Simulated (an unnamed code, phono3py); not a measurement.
# SrCl2 (Fm-3m): thermal conductivity with phono3py, part 3 of 5

Wanted: the sensitivity of κ of SrCl2 to the choices of the transport step.

Experimental results on record:
- thermal conductivity 2.3 W/m/K near room temperature (given in “Predicting the lattice thermal conductivity of solids by solving the Boltzmann transport equation: AFLOW - AAPL an automated, accurate and efficient framework”, 2017, arXiv:1611.05481)

phono3py 4.10.0; DFT RPBE, scalar-relativistic, plane waves, PAW; PAW set soft_1; phono3py on the unnamed code's force constants.

So far, κ at 300 K (W/m/K): step 2 (relaxation-time solution) 0.958; step 9 (q-mesh of the transport sums 13×13×13) 0.929; step 10 (q-mesh of the transport sums 17×17×17) 0.964; step 12 (q-mesh of the transport sums 29×29×29) 1.02; step 14 (boundary mean free path 0.03 micrometre) 0.787.

### 15. Boundary scattering, third order supercell 2×2×2, supercell 4×4×4 (run 2)

A boundary term v/L is added to each rate, a simple model of grains or a thin sample.

File phono3py.yaml:

```yaml
phono3py:
  version: "4.10.0"
  frequency_unit_conversion_factor: 15.633302
  symmetry_tolerance: 1.00000e-05

physical_unit:
  atomic_mass: "AMU"
  length: "angstrom"

space_group:
  type: "Fm-3m"
  number: 225
  Hall_symbol: "-F 4 2 3"

primitive_matrix:
- [  1.000000000000000,  0.000000000000000,  0.000000000000000 ]
- [  0.000000000000000,  1.000000000000000,  0.000000000000000 ]
- [  0.000000000000000,  0.000000000000000,  1.000000000000000 ]

supercell_matrix:
- [   2,   0,   0 ]
- [   0,   2,   0 ]
- [   0,   0,   2 ]

# [primitive_cell block left out]
unit_cell:
  lattice:
  - [     0.000000000000000,     3.590910452700000,     3.590910452700000 ] # a
  - [     3.590910452700000,     0.000000000000000,     3.590910452700000 ] # b
  - [     3.590910452700000,     3.590910452700000,     0.000000000000000 ] # c
  points:
  - symbol: Sr # 1
    coordinates: [  0.000000000000000,  0.000000000000000,  0.000000000000000 ]
    mass: 87.620000
    reduced_to: 1
  - symbol: Cl # 2
    coordinates: [  0.250000000000000,  0.250000000000000,  0.250000000000000 ]
    mass: 35.450000
    reduced_to: 2
  - symbol: Cl # 3
    coordinates: [  0.750000000000000,  0.750000000000000,  0.750000000000000 ]
    mass: 35.450000
    reduced_to: 3

# [supercell block left out]
phonon_supercell_matrix:
- [   4,   0,   0 ]
- [   0,   4,   0 ]
- [   0,   0,   4 ]

# [phonon_primitive_cell block left out]
# [phonon_supercell block left out]
nac:
  born_effective_charge:
  - # 1 (Sr)
    - [  2.511665287173259,  0.000000000000000,  0.000000000000000 ]
    - [  0.000000000000000,  2.511665287173259,  0.000000000000000 ]
    - [  0.000000000000000,  0.000000000000000,  2.511665287173259 ]
  - # 2 (Cl)
    - [ -1.255832643586629,  0.000000000000000,  0.000000000000000 ]
    - [  0.000000000000000, -1.255832643586630,  0.000000000000000 ]
    - [  0.000000000000000,  0.000000000000000, -1.255832643586630 ]
  - # 3 (Cl)
    - [ -1.255832643586629,  0.000000000000000,  0.000000000000000 ]
    - [  0.000000000000000, -1.255832643586630,  0.000000000000000 ]
    - [  0.000000000000000,  0.000000000000000, -1.255832643586630 ]
  dielectric_constant:
    - [  2.742667496170113,  0.000000000000000,  0.000000000000000 ]
    - [  0.000000000000000,  2.742667496170113,  0.000000000000000 ]
    - [  0.000000000000000,  0.000000000000000,  2.742667496170113 ]
  unit_conversion_factor: 14.399645
```

Run with:

```sh
> phono3py phono3py.yaml --mesh 15 15 15 --br --isotope --boundary-mfp 0.3 --ts 50 100 150 200 300 400 500 600 800
```

Output:

```text
[banner, memory and clock lines left out]
Rust backend (phonors) using rayon (8 threads).
Running in phono3py.load mode.
Spglib version 2.8.0
----------------------------- General settings -----------------------------
Run mode: conductivity-RTA
HDF5 data compression filter: gzip
Crystal structure was read from "phono3py.yaml".
Supercell (dim): [2 2 2]
Phonon supercell (dim-fc2): [4 4 4]
Primitive matrix:
  [1. 0. 0.]
  [0. 1. 0.]
  [0. 0. 1.]
Spacegroup: Fm-3m (225)
Use -v option to watch primitive cell, unit cell, and supercell structures.
[...]
----------- Thermal conductivity (W/m-k) with tetrahedron method -----------
#  T(K)        xx         yy         zz         yz         xz         xy
   50.0       4.946      4.946      4.946     -0.000     -0.000      0.000
  100.0       2.629      2.629      2.629     -0.000     -0.000      0.000
  150.0       1.800      1.800      1.800     -0.000     -0.000      0.000
[...]
600.0       0.471      0.471      0.471     -0.000     -0.000      0.000
  800.0       0.355      0.355      0.355     -0.000     -0.000      0.000

Thermal conductivity related properties were written into
"kappa-m151515.hdf5".
Summary of calculation was written in "phono3py.yaml".
```

Run time: 9.9 s. Hardware: 8 threads of Arm Neoverse N1, shared host; peak memory 0.25 GiB; 59 s of CPU time.

This step gave:

```yaml
kappa_at_300_k: 0.9272 W/m/K
kappa_xx_yy_zz_at_300_k: 0.9272, 0.9272, 0.9272 W/m/K
```

κ at 300 K goes from 0.958 in the base run to 0.927 W/(m K).

### 16. Direct solution of the linearised equation, third order supercell 2×2×2, supercell 4×4×4

Solving the linearised equation directly keeps the heat that normal processes pass on between modes; it is dearer, so the mesh may be smaller.

phono3py.yaml is that of step 15.

Run with:

```sh
> phono3py phono3py.yaml --mesh 15 15 15 --lbte --isotope --ts 100 300 600
```

Output:

```text
[banner, memory and clock lines left out]
Rust backend (phonors) using rayon (8 threads).
Running in phono3py.load mode.
Spglib version 2.8.0
----------------------------- General settings -----------------------------
Run mode: conductivity-LBTE
HDF5 data compression filter: gzip
Crystal structure was read from "phono3py.yaml".
Supercell (dim): [2 2 2]
Phonon supercell (dim-fc2): [4 4 4]
Primitive matrix:
  [1. 0. 0.]
  [0. 1. 0.]
  [0. 0. 1.]
Spacegroup: Fm-3m (225)
Use -v option to watch primitive cell, unit cell, and supercell structures.
NAC parameters were read from "phono3py.yaml".
fc3 was read from "fc3.hdf5".
fc2 was read from "fc2.hdf5".
----------------------------- Force constants ------------------------------
Max drift of fc3: -0.00000000 (xzx) -0.00000000 (xzx) -0.00000000 (xxz)
Max drift of fc2: 0.00000000 (xx) 0.00000000 (xx)
--------------------------- Calculation settings ---------------------------
Non-analytical term correction (NAC): True
NAC unit conversion factor:  14.39964
BZ integration: Tetrahedron-method
Temperatures: 100.0  300.0  600.0
Cutoff frequency: 0.01
Mesh sampling: [ 15 15 15 ]
Generating grid system ... [ 15 15 15 ]
fc3-r2q-transformation over three atoms: True
--------------------------- Phonon calculations ----------------------------
  PRB 50, 13035(R) (1994), PRB 55, 10355 (1997)
  G-cutoff distance: 0.92, Number of G-points: 307, Lambda: 0.16
Running harmonic phonon calculations...
------------------- Lattice thermal conductivity (LBTE) -------------------
Running heat capacity calculations...
Running velocity calculations...
Running isotope scattering calculations with tetrahedron method...
======================= Grid point 0 (1/120) =======================
q-point: ( 0.00  0.00  0.00)
Boundary mean free path (millimeter): 1000.000
Mass variance parameters: 6.10e-05 5.83e-04 5.83e-04
Number of triplets: 120
Frequency     group velocity (x, y, z)     |gv|
  -0.000   (   0.000    0.000    0.000)    0.000
  -0.000   (   0.000    0.000    0.000)    0.000
   0.000   (   0.000    0.000    0.000)    0.000
   3.208   (   0.000    0.000    0.000)    0.000
   3.208   (   0.000    0.000    0.000)    0.000
   3.208   (   0.000    0.000    0.000)    0.000
   4.769   (   0.000    0.000    0.000)    0.000
   4.769   (   0.000    0.000    0.000)    0.000
   4.769   (   0.000    0.000    0.000)    0.000
======================= Grid point 1 (2/120) =======================
q-point: ( 0.07  0.00  0.00)
Boundary mean free path (millimeter): 1000.000
Mass variance parameters: 6.10e-05 5.83e-04 5.83e-04
Number of triplets: 344
Frequency     group velocity (x, y, z)     |gv|
   0.389   ( -13.796   13.796   13.796)   23.896
   0.389   ( -13.796   13.796   13.796)   23.896
   0.583   ( -20.708   20.708   20.708)   35.867
   3.218   (  -0.678    0.678    0.678)    1.173
   3.218   (  -0.678    0.678    0.678)    1.173
   4.753   (   1.119   -1.119   -1.119)    1.938
   4.753   (   1.119   -1.119   -1.119)    1.938
[...]
[117 grid points left out]
======================= Grid point 802 (120/120) =======================
q-point: (-0.27  0.47  0.20)
Boundary mean free path (millimeter): 1000.000
Mass variance parameters: 6.10e-05 5.83e-04 5.83e-04
Number of triplets: 904
Frequency     group velocity (x, y, z)     |gv|
[...]
1.920   ( -12.707   -7.219    0.000)   14.614
   2.028   (   2.015    0.351   -0.000)    2.045
   2.976   (  -0.748   21.496   -0.000)   21.509
   3.165   (   1.474  -19.847    0.000)   19.902
   3.831   (   0.667   26.878   -0.000)   26.886
   4.090   (  -2.202  -25.456    0.000)   25.551
   5.207   (   2.228    2.268   -0.000)    3.179
   5.548   (   1.182   -1.844    0.000)    2.191
=================== End of collection of collisions ===================
- Collision matrix shape (1, 3, 120, 9, 3, 120, 9, 3)
- Averaging collision matrix elements by phonon degeneracy [0.124s]
- Making collision matrix symmetric (Rust) [0.012s]
Diagonalize by scipy.linalg.lapack.dsyev sum=1.6e+02 d=2.8e-14 [56.642s]
Pinv by ignoring 1014/3240 dims under abs(eig)<1.0e-08 (np.dot) [0.011s]
----------- Thermal conductivity (W/m-k) with tetrahedron method -----------
#  T(K)        xx         yy         zz         yz         xz         xy
  100.0       2.953      2.953      2.953     -0.000     -0.000      0.000
  (RTA)       2.907      2.907      2.907     -0.000     -0.000      0.000
Diagonalize by scipy.linalg.lapack.dsyev sum=4.5e+02 d=5.7e-14 [58.077s]
Pinv by ignoring 1014/3240 dims under abs(eig)<1.0e-08 (np.dot) [0.015s]
#  T(K)        xx         yy         zz         yz         xz         xy
  300.0       0.972      0.972      0.972     -0.000     -0.000      0.000
  (RTA)       0.957      0.957      0.957     -0.000     -0.000      0.000
Diagonalize by scipy.linalg.lapack.dsyev sum=8.8e+02 d=-1.1e-13 [58.829s]
Pinv by ignoring 1014/3240 dims under abs(eig)<1.0e-08 (np.dot) [0.011s]
#  T(K)        xx         yy         zz         yz         xz         xy
  600.0       0.486      0.486      0.486     -0.000     -0.000      0.000
  (RTA)       0.479      0.479      0.479     -0.000     -0.000      0.000
Thermal conductivity related properties were written into
"kappa-m151515.hdf5".
Eigenvalues of collision matrix were written into "coleigs-m151515.hdf5"
Summary of calculation was written in "phono3py.yaml".
```

Wall time 3.1 min (8 threads); peak memory 0.38 GiB.

Numbers from this step:

```yaml
kappa_at_300_k: 0.9719 W/m/K
kappa_xx_yy_zz_at_300_k: 0.9719, 0.9719, 0.9719 W/m/K
```

W/m/K. Kappa, by row:

```tsv
T (K)	xx	yy	zz	yz	xz	xy	RTA mean
100	2.953	2.953	2.953	0	0	0	2.907
300	0.9719	0.9719	0.9719	0	0	0	0.9575
600	0.4862	0.4862	0.4862	0	0	0	0.479
```

κ at 300 K goes from 0.958 in the base run to 0.972 W/(m K).

### 17. Adding coherences, third order supercell 2×2×2, supercell 4×4×4

Close branches can carry heat by tunnelling between them, which the particle picture leaves out.

phono3py.yaml is that of step 16.

Run with:

```sh
> phono3py phono3py.yaml --mesh 15 15 15 --br --isotope --tt smm19 --ts 50 100 150 200 300 400 500 600 800
```

Output:

```text
[banner, memory and clock lines left out]
Rust backend (phonors) using rayon (8 threads).
Running in phono3py.load mode.
Spglib version 2.8.0
----------------------------- General settings -----------------------------
Run mode: conductivity-RTA
HDF5 data compression filter: gzip
Crystal structure was read from "phono3py.yaml".
Supercell (dim): [2 2 2]
Phonon supercell (dim-fc2): [4 4 4]
Primitive matrix:
  [1. 0. 0.]
  [0. 1. 0.]
  [0. 0. 1.]
Spacegroup: Fm-3m (225)
Use -v option to watch primitive cell, unit cell, and supercell structures.
NAC parameters were read from "phono3py.yaml".
fc3 was read from "fc3.hdf5".
fc2 was read from "fc2.hdf5".
----------------------------- Force constants ------------------------------
Max drift of fc3: -0.00000000 (xzx) -0.00000000 (xzx) -0.00000000 (xxz)
Max drift of fc2: 0.00000000 (xx) 0.00000000 (xx)
--------------------------- Calculation settings ---------------------------
Non-analytical term correction (NAC): True
NAC unit conversion factor:  14.39964
BZ integration: Tetrahedron-method
Temperature:  50.0  100.0  150.0  200.0  300.0 ... 800.0
Cutoff frequency: 0.01
Mesh sampling: [ 15 15 15 ]
Generating grid system ... [ 15 15 15 ]
fc3-r2q-transformation over three atoms: True
Optional transport type: SMM19
--------------------------- Phonon calculations ----------------------------
  PRB 50, 13035(R) (1994), PRB 55, 10355 (1997)
  G-cutoff distance: 0.92, Number of G-points: 307, Lambda: 0.16
Running harmonic phonon calculations...
-------------------- Lattice thermal conductivity (RTA) --------------------
Running heat capacity calculations...
Running velocity calculations...
Running isotope scattering calculations with tetrahedron method...
======================= Grid point 0 (1/120) =======================
q-point: ( 0.00  0.00  0.00)
Boundary mean free path (millimeter): 1000.000
Mass variance parameters: 6.10e-05 5.83e-04 5.83e-04
Number of triplets: 120
Frequency     group velocity (x, y, z)     |gv|
  -0.000   (   0.000    0.000    0.000)    0.000
  -0.000   (   0.000    0.000    0.000)    0.000
   0.000   (   0.000    0.000    0.000)    0.000
   3.208   (   0.000    0.000    0.000)    0.000
   3.208   (   0.000    0.000    0.000)    0.000
   3.208   (   0.000    0.000    0.000)    0.000
   4.769   (   0.000    0.000    0.000)    0.000
   4.769   (   0.000    0.000    0.000)    0.000
   4.769   (   0.000    0.000    0.000)    0.000
======================= Grid point 1 (2/120) =======================
q-point: ( 0.07  0.00  0.00)
Boundary mean free path (millimeter): 1000.000
Mass variance parameters: 6.10e-05 5.83e-04 5.83e-04
Number of triplets: 344
Frequency     group velocity (x, y, z)     |gv|
   0.389   ( -13.796   13.796   13.796)   23.896
   0.389   ( -13.796   13.796   13.796)   23.896
   0.583   ( -20.708   20.708   20.708)   35.867
   3.218   (  -0.678    0.678    0.678)    1.173
   3.218   (  -0.678    0.678    0.678)    1.173
   4.753   (   1.119   -1.119   -1.119)    1.938
   4.753   (   1.119   -1.119   -1.119)    1.938
[...]
[117 grid points left out]
======================= Grid point 802 (120/120) =======================
q-point: (-0.27  0.47  0.20)
Boundary mean free path (millimeter): 1000.000
Mass variance parameters: 6.10e-05 5.83e-04 5.83e-04
Number of triplets: 904
Frequency     group velocity (x, y, z)     |gv|
[...]
1.920   ( -12.707   -7.219    0.000)   14.614
   2.028   (   2.015    0.351   -0.000)    2.045
   2.976   (  -0.748   21.496   -0.000)   21.509
   3.165   (   1.474  -19.847    0.000)   19.902
   3.831   (   0.667   26.878   -0.000)   26.886
   4.090   (  -2.202  -25.456    0.000)   25.551
   5.207   (   2.228    2.268   -0.000)    3.179
   5.548   (   1.182   -1.844    0.000)    2.191
=================== End of collection of collisions ===================
----------- Thermal conductivity (W/m-k) with tetrahedron method -----------
#          T(K)        xx         yy         zz         yz         xz         xy
K_intra    50.0       6.428      6.428      6.428     -0.000     -0.000      0.000
K_intra   100.0       2.907      2.907      2.907     -0.000     -0.000      0.000
K_intra   150.0       1.919      1.919      1.919     -0.000     -0.000      0.000
K_intra   200.0       1.437      1.437      1.437     -0.000     -0.000      0.000
K_intra   300.0       0.957      0.957      0.957     -0.000     -0.000      0.000
K_intra   400.0       0.718      0.718      0.718     -0.000     -0.000      0.000
K_intra   500.0       0.575      0.575      0.575     -0.000     -0.000      0.000
K_intra   600.0       0.479      0.479      0.479     -0.000     -0.000      0.000
K_intra   800.0       0.359      0.359      0.359     -0.000     -0.000      0.000

K_inter    50.0       0.214      0.214      0.214     -0.000     -0.000      0.000
K_inter   100.0       0.213      0.213      0.213     -0.000      0.000      0.000
K_inter   150.0       0.227      0.227      0.227     -0.000      0.000      0.000
K_inter   200.0       0.234      0.234      0.234     -0.000      0.000      0.000
K_inter   300.0       0.240      0.240      0.240     -0.000      0.000      0.000
K_inter   400.0       0.240      0.240      0.240     -0.000      0.000      0.000
K_inter   500.0       0.239      0.239      0.239     -0.000      0.000      0.000
K_inter   600.0       0.236      0.236      0.236     -0.000      0.000      0.000
K_inter   800.0       0.229      0.229      0.229     -0.000      0.000      0.000

K_TOT      50.0       6.642      6.642      6.642     -0.000     -0.000      0.000
K_TOT     100.0       3.119      3.119      3.119     -0.000     -0.000      0.000
K_TOT     150.0       2.146      2.146      2.146     -0.000     -0.000      0.000
K_TOT     200.0       1.671      1.671      1.671     -0.000     -0.000      0.000
K_TOT     300.0       1.197      1.197      1.197     -0.000     -0.000      0.000
K_TOT     400.0       0.959      0.959      0.959     -0.000     -0.000      0.000
K_TOT     500.0       0.814      0.814      0.814     -0.000     -0.000      0.000
K_TOT     600.0       0.715      0.715      0.715     -0.000     -0.000      0.000
K_TOT     800.0       0.588      0.588      0.588     -0.000     -0.000      0.000

Thermal conductivity related properties were written into
"kappa-m151515.hdf5".
Summary of calculation was written in "phono3py.yaml".
```

Wall time 9.8 s (8 threads); peak memory 0.25 GiB.

Numbers from this step:

```yaml
kappa_at_300_k: 1.197 W/m/K
kappa_xx_yy_zz_at_300_k: 1.197, 1.197, 1.197 W/m/K
```

W/m/K. Kappa, by row:

```tsv
T (K)	xx	yy	zz	yz	xz	xy	intra mean	inter mean
50	6.642	6.642	6.642	0	0	0	6.428	0.2141
100	3.119	3.119	3.119	0	0	0	2.907	0.2125
150	2.146	2.146	2.146	0	0	0	1.919	0.2268
200	1.671	1.671	1.671	0	0	0	1.437	0.2343
300	1.197	1.197	1.197	0	0	0	0.9575	0.24
400	0.9587	0.9587	0.9587	0	0	0	0.7182	0.2405
500	0.8135	0.8135	0.8135	0	0	0	0.5747	0.2388
600	0.7151	0.7151	0.7151	0	0	0	0.479	0.236
800	0.5885	0.5885	0.5885	0	0	0	0.3594	0.2291
```

κ at 300 K goes from 0.958 in the base run to 1.20 W/(m K).

(Part 3 of 5 ends here.)

[Logs are printed without paths, hosts, clocks, repeated set-up lines and the standing remarks that a program may print on its own settings, such as how far it seeks lower states.]

[Hosts, paths, dates, database ids (printed as entryN), source tags and the programs' standing remarks are cut or masked in the printed files.]

[A step with changed settings may run another functional than the one named; its input shows which.]

[Pressures of single members of a volume series are the stress at the run's cutoff; with an incomplete basis they can lie off −dE/dV of the same runs, and they are not shown converged.]
